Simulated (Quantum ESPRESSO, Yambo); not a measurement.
Two runs on CdTe (F-43m).

The database entry behind the starting cell differs from later determinations by our own check (an axis about 1.1 % short against later determinations), so it need not match the best structure at ambient conditions.

```xyz
2
Lattice="0.0000 3.2050 3.2050 3.2050 0.0000 3.2050 3.2050 3.2050 0.0000" Properties=species:S:1:pos:R:3 pbc="T T T"
Cd    0.0000    0.0000    0.0000
Te    1.6025    1.6025    1.6025
```

The cell and positions come from the Crystallography Open Database and are kept as given unless a step says otherwise. Spin-orbit coupling is left out unless a run names it.

The first (Yambo, G0W0 on PBE, norm-conserving files, 4×4×4 mesh, 194 bands, screening to 210.9 eV, Godby-Needs plasmon pole) moved the gap on the mesh from 0.87 eV to 1.68 eV.

**Question.** What gap does the second give (Yambo, one-shot COHSEX on PBE, norm-conserving files, 4×4×4 mesh, 194 bands, screening to 210.9 eV, static)?

1.99 eV, that is +0.31 eV from the first. The static limit lacks the factor Z and usually overshoots.

In the one-shot COHSEX run levels were corrected at 1 k point alone, so a gap called «on the mesh» is the least over those, and an edge elsewhere would be missed.

The 4×4×4 mesh is coarse for this cell, which bears on the long-range parts of exchange and screening.

Wall times in the study that this comes from, which may hold more runs than are used here (PBE, CdTe, 2 atoms, cutoff 94 Ry), all on 8 MPI ranks of Arm Neoverse V1, shared host:

| program | run | k-mesh | bands | wall time |
| --- | --- | --- | --- | --- |
| Quantum ESPRESSO's pw.x | SCF | 6×6×6 | – | 10 s |
| Quantum ESPRESSO's pw.x | states at fixed density | 4×4×4 | 444 | 73 s |

Each time is that of one step. Some steps read the files of earlier runs, which need not all be listed here.

[Paths, hosts, dates, memory and timing lines, banners, echoed tables and standing remarks are left out of the program output.]

[Logs are printed without paths, hosts, clocks, repeated set-up lines and the standing remarks that a program may print on its own settings, such as how far it seeks lower states.]

[Runs of the session that timed out or met a known fault of the program may be left out.]

[Hosts, paths, dates, database ids (printed as entryN), source tags and the programs' standing remarks are cut or masked in the printed files.]

[This study's Quantum ESPRESSO runs used version 7.5.]
